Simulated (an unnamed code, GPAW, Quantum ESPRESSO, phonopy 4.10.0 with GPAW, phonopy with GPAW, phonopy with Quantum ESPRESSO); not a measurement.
# SiC (Moissanite 3C): frozen phonons in the unit cell, part 2 of 2

Is this structure of SiC (Moissanite 3C) stable at the zone centre, and do the programs agree?

Quantum ESPRESSO 7.5; DFT PBE, scalar-relativistic, plane waves, SSSP efficiency pseudopotentials (first level; the others are named where they enter).

So far. Step 5 (Force constants by phonopy, Quantum ESPRESSO PBE (own …): The lowest optical mode at Γ lies at 776 cm⁻¹. Step 6 (Forces on displaced atoms, GPAW PBE dzp): The largest force component is 0.14 eV/Å.

**7. From forces to phonons, GPAW PBE dzp**

Level of this step: DFT PBE, scalar-relativistic, numerical atomic orbitals (dzp), GPAW PAW setups (phonopy 4.10.0 with GPAW).

phonons.py

```python
import numpy as np
import phonopy

ph = phonopy.load('phonopy_disp.yaml', produce_fc=False, is_nac=False)
f = np.load('forces.npy')
ph.forces = f - f.mean(axis=1, keepdims=True)
ph.produce_force_constants()
ph.symmetrize_force_constants()
ph.run_qpoints([[0, 0, 0]])
print('THz', np.round(ph.qpoints.frequencies[0], 3))
ph.set_irreps([0, 0, 0], degeneracy_tolerance=0.05)
ph.show_irreps()
```

Command:

```console
> python phonons.py
```

The program printed:

```text
THz [-0.     0.     0.    23.762 23.762 23.762]

-------------------------------
  Irreducible representations
-------------------------------
q-point: [0. 0. 0.]
Point group: -43m
Point group at q-point: -43m

Original rotation matrices:

     1         2         3         4         5         6
 --------  --------  --------  --------  --------  --------
  1  0  0   0  1  0   0  0  1  -1 -1 -1  -1 -1 -1   1  0  0
  0  1  0   0  0  1  -1 -1 -1   1  0  0   0  0  1  -1 -1 -1
  0  0  1  -1 -1 -1   1  0  0   0  1  0   0  1  0   0  0  1

     7         8         9        10        11        12
 --------  --------  --------  --------  --------  --------
  0  1  0   0  0  1  -1 -1 -1   1  0  0   0  1  0   0  0  1
  1  0  0   0  1  0   1  0  0   0  1  0   0  0  1  -1 -1 -1
 -1 -1 -1   1  0  0   0  0  1  -1 -1 -1   1  0  0   0  1  0

    13        14        15        16        17        18
 --------  --------  --------  --------  --------  --------
  1  0  0   0  1  0   0  0  1  -1 -1 -1   0  1  0   0  0  1
 -1 -1 -1   1  0  0   0  1  0   0  0  1  -1 -1 -1   1  0  0
  0  1  0   0  0  1  -1 -1 -1   1  0  0   0  0  1  -1 -1 -1

    19        20        21        22        23        24
 --------  --------  --------  --------  --------  --------
 -1 -1 -1   1  0  0   0  0  1  -1 -1 -1   1  0  0   0  1  0
  0  1  0   0  0  1   1  0  0   0  1  0   0  0  1  -1 -1 -1
  1  0  0   0  1  0   0  1  0   0  0  1  -1 -1 -1   1  0  0

Transformation matrix:

 0.000  0.500  0.500
-0.500 -0.500  0.000
 0.500  0.000  0.500

Rotation matrices after transformation matrix:

     E        S4        C2        S4        C2        sgd
 --------  --------  --------  --------  --------  --------
  1  0  0   0  1  0  -1  0  0   0 -1  0   1  0  0   0  1  0
  0  1  0  -1  0  0   0 -1  0   1  0  0   0 -1  0   1  0  0
  0  0  1   0  0 -1   0  0  1   0  0 -1   0  0 -1   0  0  1

    C2        sgd       C3        sgd       C3        S4
 --------  --------  --------  --------  --------  --------
 -1  0  0   0 -1  0   0  0  1   0  0 -1   0  0  1   0  0 -1
  0  1  0  -1  0  0   1  0  0   0  1  0  -1  0  0   0 -1  0
  0  0 -1   0  0  1   0  1  0  -1  0  0   0 -1  0   1  0  0

    C3        sgd       C3        S4        C3        S4
 --------  --------  --------  --------  --------  --------
  0  0 -1   0  0  1   0  0 -1   0  0  1   0  1  0  -1  0  0
  1  0  0   0  1  0  -1  0  0   0 -1  0   0  0  1   0  0 -1
  0 -1  0   1  0  0   0  1  0  -1  0  0   1  0  0   0  1  0

    C3        sgd       C3        sgd       C3        S4
 --------  --------  --------  --------  --------  --------
  0 -1  0   1  0  0   0 -1  0   1  0  0   0  1  0  -1  0  0
  0  0  1   0  0 -1   0  0 -1   0  0  1   0  0 -1   0  0  1
 -1  0  0   0 -1  0   1  0  0   0  1  0  -1  0  0   0 -1  0

Character table:

  1 (  -0.000): T2
    ( 3,   0.0) ( 1, 180.0) ( 1, 180.0) ( 1, 180.0) ( 1, 180.0) ( 1,   0.0)
    ( 1, 180.0) ( 1,   0.0) ( 0,   0.0) ( 1,   0.0) ( 0,   0.0) ( 1, 180.0)
    ( 0,   0.0) ( 1,   0.0) ( 0,   0.0) ( 1, 180.0) ( 0,   0.0) ( 1, 180.0)
    ( 0,   0.0) ( 1,   0.0) ( 0,   0.0) ( 1,   0.0) ( 0,   0.0) ( 1, 180.0)

  4 (  23.762): T2
    ( 3,   0.0) ( 1, 180.0) ( 1, 180.0) ( 1, 180.0) ( 1, 180.0) ( 1,   0.0)
    ( 1, 180.0) ( 1,   0.0) ( 0,   0.0) ( 1,   0.0) ( 0,   0.0) ( 1, 180.0)
    ( 0,   0.0) ( 1,   0.0) ( 0,   0.0) ( 1, 180.0) ( 0,   0.0) ( 1, 180.0)
    ( 0,   0.0) ( 1,   0.0) ( 0,   0.0) ( 1,   0.0) ( 0,   0.0) ( 1, 180.0)
```

Worked out from the results:

```yaml
highest_optical_zone_centre_mode_no_lo_to_term: 792.6 cm⁻¹
lowest_optical_zone_centre_mode: 792.6 cm⁻¹
```

No LO-TO term; unit eigenvectors of the mass-weighted matrix. The modes at Γ (shares of kinetic energy by element, %):

| mode | frequency (cm⁻¹) | symmetry | Si % | C % |
| --- | --- | --- | --- | --- |
| 1 | 0.0 | T2 | 70 | 30 |
| 2 | 0.0 | T2 | 70 | 30 |
| 3 | 0.0 | T2 | 70 | 30 |
| 4 | 792.6 | T2 | 30 | 70 |
| 5 | 792.6 | T2 | 30 | 70 |
| 6 | 792.6 | T2 | 30 | 70 |

The highest optical mode goes from 776 cm⁻¹ in the first level to 793 cm⁻¹ in the same cell.

**8. The two compared: Quantum ESPRESSO PBE SSSP efficiency 60 (own cell) and GPAW PBE dzp**

Both runs label their modes, so like is set beside like.

Numbers from this step:

- root-mean-square difference: 16.7 cm⁻¹
- largest difference: 16.7 cm⁻¹

Optical modes, paired by symmetry label. Frequencies side by side, by row:

| q (reciprocal lattice) | mode | Quantum ESPRESSO PBE SSSP efficiency 60 (own cell) (cm⁻¹) | GPAW PBE dzp (cm⁻¹) |
| --- | --- | --- | --- |
| 0 0 0 | 4 | 775.9 | 792.6 |
| 0 0 0 | 5 | 775.9 | 792.6 |
| 0 0 0 | 6 | 775.9 | 792.6 |

The largest difference on the solved modes is 16.7 cm⁻¹, 2.2 % of the first level's highest frequency, on a mode that goes from 776 to 793 cm⁻¹.

**9. Forces on displaced atoms: too few iterations**

One setting is spoiled on purpose, to see what the program and the frequencies make of it.

This step: DFT PBE, scalar-relativistic, plane waves, SSSP efficiency pseudopotentials (Quantum ESPRESSO 7.5).

forces.py

```python
import os
import numpy as np
from ase.io import read, write
from ase.calculators.espresso import Espresso, EspressoProfile
from glob import glob

def calculator(label):
    return Espresso(profile=EspressoProfile(command='mpirun -n 2 pw.x -nk 2', pseudo_dir=os.path.abspath('pseudo')), directory=label,
                    pseudopotentials={'Si': 'Si.upf', 'C': 'C.upf'}, kpts=(10, 10, 10),
                    input_data=dict(ecutwfc=60.0, ecutrho=480.0, occupations='smearing', smearing='gaussian', degauss=0.002, conv_thr=1e-10,
                                    mixing_beta=0.7, electron_maxstep=4, tprnfor=True, tstress=False))

forces = []
for name in sorted(glob('POSCAR-*')):
    atoms = read(name, format='vasp')
    atoms.calc = calculator(name.replace('POSCAR', 'disp'))
    forces.append(atoms.get_forces())
    print(name, 'energy', round(atoms.get_potential_energy(), 6), 'eV  largest force', round(float(abs(forces[-1]).max()), 5), 'eV/A', flush=True)
np.save('forces.npy', np.array(forces))
```

POSCAR

```
Si C 
 1.0000000000000000
     0.0000000000000000    2.1904336000000018    2.1904336000000000
     2.1904335999999995    0.0000000000000000    2.1904335999999995
     2.1904335999999995    2.1904336000000013    0.0000000000000000
 Si  C  
   1   1
Direct
  0.0000000000000000  0.0000000000000000 -0.0000000000000000
  0.2499999999999999  0.2500000000000000  0.2500000000000000
```

displace.py

```python
import phonopy
from phonopy.interface.calculator import read_crystal_structure, write_supercells_with_displacements

cell, info = read_crystal_structure('POSCAR', interface_mode='vasp')
ph = phonopy.Phonopy(cell, supercell_matrix=[1, 1, 1], primitive_matrix='P')
ph.generate_displacements(distance=0.01)
write_supercells_with_displacements('vasp', ph.supercell, ph.supercells_with_displacements)
ph.save('phonopy_disp.yaml')
print(len(ph.supercells_with_displacements), 'displaced supercells of', len(ph.supercell), 'atoms')
```

Command:

```console
> python displace.py
> python forces.py
```

The program printed:

```text
AssertionError
```

The run stopped without converging: “AssertionError”.

The fault: too few iterations.

The loop was cut before its tolerance; more steps or better mixing are needed.

**10. The ladder**

Results are set side by side.

Optical modes at the zone centre, no LO-TO term. Levels:

```
                                             level  volume (Å³/atom)  highest (cm⁻¹)  median (cm⁻¹)  lowest optical (cm⁻¹)  imaginary modes
Quantum ESPRESSO PBE SSSP efficiency 60 (own cell)             10.51           775.9          775.9                  775.9                0
                                      GPAW PBE dzp             10.51           792.6          792.6                  792.6                0
```

The highest mode spans 775.9 to 792.6 cm⁻¹ over the rows.

**11. What came out**

| Item | Value |
| --- | --- |
| space group after relaxation | F-43m |
| highest and lowest optical mode, Quantum ESPRESSO PBE SSSP efficiency 60 (own cell) | 776 and 776 cm⁻¹ |
| highest and lowest optical mode, GPAW PBE dzp | 793 and 793 cm⁻¹ |
| highest optical zone-centre mode (no LO-TO term) (first level) | 775.9 cm⁻¹ |

What this shows: With Quantum ESPRESSO PBE the optical modes of SiC (Moissanite 3C) at the zone centre lie at 776 cm⁻¹, so it is stable at Γ. Without the LO-TO term the highest polar mode is the transverse one. In the first level's cell, GPAW PBE dzp misses Quantum ESPRESSO PBE SSSP efficiency 60 by 2.2 % of its highest frequency (root mean square). Run on this crystal but set aside and not shown: GPAW PBE (its cell was relaxed at a cutoff where Pulay stress shrinks it; it missed the first level by 0.14 % in the root mean square). No row of the table has an imaginary mode at the zone centre; other wavevectors were not solved. No LO-TO term was added to the displaced-cell results, so polar modes near Γ lack their splitting. These are harmonic frequencies at zero temperature: anharmonic shifts and linewidths and thermal expansion are left out.

[Host names and launcher messages were left out of these logs when they were recorded.]

[Logs are printed without paths, hosts, clocks, repeated set-up lines and the standing remarks that a program may print on its own settings, such as how far it seeks lower states.]

[Hosts, paths, dates, database ids (printed as entryN), source tags and the programs' standing remarks are cut or masked in the printed files.]
